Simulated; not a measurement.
# Starting-point dependence of the GW gap of GaS (P6_3/mmc), part 2 of 2

Aim: G0W0 for GaS (P6_3/mmc) on several starting functionals, at one mesh, band count and screening cutoff.

G0W0 on several functionals, plane waves, PAW. Known limits of the many-body steps: not at the basis limit; no spin-orbit coupling.

So far. Step 4 (G0W0 on PBE): Against the run with 6×6×2 mesh, 391 empty bands, screening to 100 eV, PAW set soft_1 files on PBEsol, the gap moves by +0.017 eV, while the start moved by +0.11 eV. Step 5 (G0W0 on HSE06): Against the run with 6×6×2 mesh, 391 empty bands, screening to 100 eV, PAW set soft_1 files on PBE, the gap moves by +0.34 eV, while the start moved by +0.70 eV.

In doubt: masses and optical values from hybrid runs of this build are listed as unsure (steps 5, 6, 7), which bears on the screening that GW takes from such a start.

## Step 6: G0W0 on PBE0

This step: G0W0 on PBE0, plane waves, PAW; PAW set soft_1.

The input, input.yaml:

```yaml
crystal:
  lattice:
    - [3.585, 0.0, 0.0]
    - [-1.7925, 3.1047010726, 0.0]
    - [0.0, 0.0, 15.5]
  atoms:
    - { symbol: Ga, position: [0.3333333333, 0.6666666667, 0.17] }
    - { symbol: Ga, position: [0.6666666667, 0.3333333333, 0.67] }
    - { symbol: Ga, position: [0.3333333333, 0.6666666667, 0.33] }
    - { symbol: Ga, position: [0.6666666667, 0.3333333333, 0.83] }
    - { symbol: S, position: [0.3333333333, 0.6666666667, 0.6] }
    - { symbol: S, position: [0.6666666667, 0.3333333333, 0.1] }
    - { symbol: S, position: [0.3333333333, 0.6666666667, 0.9] }
    - { symbol: S, position: [0.6666666667, 0.3333333333, 0.4] }
kpoints:
  mp_grid: { grid: [6, 6, 2] }
hamiltonian:
  xc: pbe0
  pseudopotentials: { kind: paw, paw: { folder: soft_1 } }
scf:
  occupations: { method: fixed }
gw:
  n_empty_bands: 391
  ecut_chi: 100
  qp_bands: [v2, c2]
  qp_kpoints: band_edges
  screening: { model: contour_deformation }
```

The run is started by

```bash
$ dft run input.yaml --threads 2 --pin off --max-ram 73728MiB --backend cuda --events-out ev --progress --plain --runs-dir out --devices 1 --max-vram 13GiB
```

Numbers of over 12 decimals in the logs are rounded to 6 here.

Log:

```text
GPUs: using 1 of 1 available (devices: 1).
[...]
GPU FFT provider: cuFFT
GPU libraries: cuBLAS 13.8.2, cuFFT 12.4.0, cuSOLVER 12.3.4
Crystal: 8 atoms, lattice volume = 172.520 Å³
Basis set: ecut = 420 eV, 3333 PW (Γ)
Bands: 46, of which v1, the nominal top of the filled ones, is band 38 counted from 1 (37 counted from 0)
Symmetry: 24 space group operations
[...]
k-points: 14 of 72
[...]
1    39      9.2331   -10.2344    -3.6935   -14.0357  0.8209     9.3410     9.3409  root
     1    40      9.2331   -10.2344    -3.6935   -14.0357  0.8209     9.3410     9.3409  root
[...]
13    37      3.5205   -16.4477     1.5413   -14.8330  0.8050     3.4471     3.4472  root
    13    38      3.5205   -16.4477     1.5413   -14.8330  0.8050     3.4471     3.4472  root
    13    39      8.8660    -6.7971    -3.3325    -9.9954  0.8288     8.7319     8.7318  root
    13    40      8.8660    -6.7971    -3.3325    -9.9954  0.8288     8.7319     8.7318  root
[key lines of the parts left out:]
Free energy (F): -18750.775581 eV
Fermi energy:    5.492453 eV
```

The job ended after 66 s (1 × NVIDIA H100 80GB HBM3 (shared by 6 runs) with 2 threads of AMD EPYC 7R13 (Zen 3), shared host; peak memory 2.3 GiB; 78 s of CPU time).

This step gave:

- bands summed: 429
- RPA ε∞ on this mesh (eigenvalues): 4.037, 4.981, 4.981
- plane waves in the screening matrix: 367
- G0W0 gap on the mesh: 2.856 eV
- k of the valence top: 0, 0, 0
- k of the conduction bottom: 0, -0.5, 0
- starting gap on the mesh: 2.963 eV
- least direct G0W0 gap on the computed points: 3.391 eV

Against the run with 6×6×2 mesh, 391 empty bands, screening to 100 eV, PAW set soft_1 files on HSE06, the gap moves by +0.17 eV, while the start moved by +0.69 eV.

## Step 7: G0W0 on Hartree-Fock

This step: G0W0 on Hartree-Fock, plane waves, PAW; PAW set soft_1.

input.yaml: that of step 6 with these lines changed.

```diff
@@ -17,3 +17,3 @@
 hamiltonian:
-  xc: pbe0
+  xc: hf
   pseudopotentials: { kind: paw, paw: { folder: soft_1 } }
```

Log:

```text
GPUs: using 1 of 1 available (devices: 1).
[...]
GPU FFT provider: cuFFT
GPU libraries: cuBLAS 13.8.2, cuFFT 12.4.0, cuSOLVER 12.3.4
Crystal: 8 atoms, lattice volume = 172.520 Å³
Basis set: ecut = 420 eV, 3333 PW (Γ)
Bands: 46, of which v1, the nominal top of the filled ones, is band 38 counted from 1 (37 counted from 0)
Symmetry: 24 space group operations
[...]
k-points: 14 of 72
[...]
1    39     13.4881    -9.0088    -3.0388    -9.0305  0.8871    10.4961    10.4710  root
     1    40     13.4881    -9.0088    -3.0388    -9.0305  0.8871    10.4961    10.4710  root
[...]
13    37      1.6822   -16.2816     1.1545   -16.2697  0.8811     2.8208     2.8248  root
    13    38      1.6822   -16.2816     1.1545   -16.2697  0.8811     2.8208     2.8248  root
    13    39     12.0746    -5.8143    -2.6583    -5.8283  0.8934     9.4495     9.4303  root
    13    40     12.0746    -5.8143    -2.6583    -5.8283  0.8934     9.4495     9.4303  root
[key lines of the parts left out:]
Free energy (F): -18537.415396 eV
Fermi energy:    3.953932 eV
```

It took 75 s on 1 × NVIDIA H100 80GB HBM3 (shared by 6 runs) with 2 threads; peak memory 2.5 GiB.

Numbers from this step:

```yaml
bands_summed: 429
rpa_eps_infinity_on_this_mesh_eigenvalues: 2.590, 2.864, 2.864
plane_waves_in_the_screening_matrix: 367
g0w0_gap_on_the_mesh: 4.033 eV
k_of_the_valence_top: 0, 0, 0
k_of_the_conduction_bottom: 0, -0.5, 0
starting_gap_on_the_mesh: 7.781 eV
least_direct_g0w0_gap_on_the_computed_points: 5.008 eV
```

Against the run with 6×6×2 mesh, 391 empty bands, screening to 100 eV, PAW set soft_1 files on PBE0, the gap moves by +1.18 eV, while the start moved by +4.82 eV.

## Step 8: The starts together

All on the 6×6×2 mesh with 391 empty bands and screening to 100 eV. Times are wall times on 1 × NVIDIA H100 80GB HBM3 (shared by 6 runs) with 2 threads of AMD EPYC 7R13 (Zen 3), shared host, good to a factor of about two.

| start | starting gap (eV) | shift (eV) | G0W0 gap (eV) | RPA ε∞ (harmonic mean) | Z (valence, conduction) | time |
| --- | --- | --- | --- | --- | --- | --- |
| LDA | 1.40 | +0.90 | 2.31 | 6.74 | 0.76, 0.79 | 47 s |
| PBEsol | 1.46 | +0.87 | 2.33 | 6.51 | 0.76, 0.79 | 41 s |
| PBE | 1.58 | +0.77 | 2.35 | 6.24 | 0.77, 0.79 | 55 s |
| HSE06 | 2.28 | +0.41 | 2.68 | 5.02 | 0.79, 0.82 | 91 s |
| PBE0 | 2.96 | −0.11 | 2.86 | 4.62 | 0.81, 0.83 | 66 s |
| Hartree-Fock | 7.78 | −3.75 | 4.03 | 2.77 | 0.88, 0.89 | 75 s |

How the two edges are built up, in eV (the quasiparticle level is the starting level plus Σx plus Σc less Vxc):

```csv
run,edge,start,Σx,Σc,Vxc,Z,QP
LDA,valence top,6.10,-17.49,1.36,-15.72,0.76,5.70
LDA,conduction bottom,7.53,-8.16,-3.58,-12.21,0.79,8.00
PBEsol,valence top,6.26,-17.48,1.43,-15.51,0.76,5.72
PBEsol,conduction bottom,7.72,-8.14,-3.52,-11.99,0.79,8.05
PBE,valence top,6.35,-17.54,1.46,-15.52,0.77,5.78
PBE,conduction bottom,7.93,-8.09,-3.50,-11.79,0.79,8.13
HSE06,valence top,5.85,-17.49,1.38,-15.83,0.79,5.58
HSE06,conduction bottom,8.13,-7.64,-3.41,-11.18,0.82,8.26
```

For a hybrid start, Vxc holds its share of exact exchange. Where G0W0 reorders the edges (LDA), the two states listed lie further apart at the start than the starting gap.

## Step 9: Outcome

```yaml
g0w0_lda: 2.31 eV (start 1.40 eV)
g0w0_pbesol: 2.33 eV (start 1.46 eV)
g0w0_pbe: 2.35 eV (start 1.58 eV)
g0w0_hse06: 2.68 eV (start 2.28 eV)
g0w0_pbe0: 2.86 eV (start 2.96 eV)
g0w0_hartree_fock: 4.03 eV (start 7.78 eV)
known_limits: not at the basis limit; no spin-orbit coupling
```

What this shows: The starting gaps span 6.38 eV and the G0W0 gaps 1.73 eV. Between LDA and Hartree-Fock, 1.73 eV of the 6.38 eV survives, 27 %. Hartree-Fock screens less than LDA (ε∞ 2.77 against 6.74). Of the 1.73 eV by which its G0W0 gap is higher, the correlation part gives +1.18 eV, and exchange with the one-particle terms, which follow the orbitals, +0.55 eV. On PBE0 and Hartree-Fock the correction is negative: that start lies above its own G0W0 value. The smallest correction, −0.11 eV, is on PBE0, the start nearest to reproducing itself. Bands and cutoff are finite, so the gap is not at the basis limit. The miss can reach some tenths of an eV and take either sign; the mesh is an error of its own. The program warns that the mesh is coarse for exact exchange, which bears on the hybrid start's gap. The many-body steps are scalar-relativistic: spin-orbit coupling is not in them.

[Paths, hosts, dates, memory and timing lines, banners, echoed tables and standing remarks are left out of the program output.]

[Logs are printed without paths, hosts, clocks, repeated set-up lines and the standing remarks that a program may print on its own settings, such as how far it seeks lower states.]

[Runs of the session that timed out or met a known fault of the program may be left out.]

[Cells called generated may have been cut or substituted from an entry of the Crystallography Open Database or the Materials Project.]

[Hosts, paths, dates, database ids (printed as entryN), source tags and the programs' standing remarks are cut or masked in the printed files.]
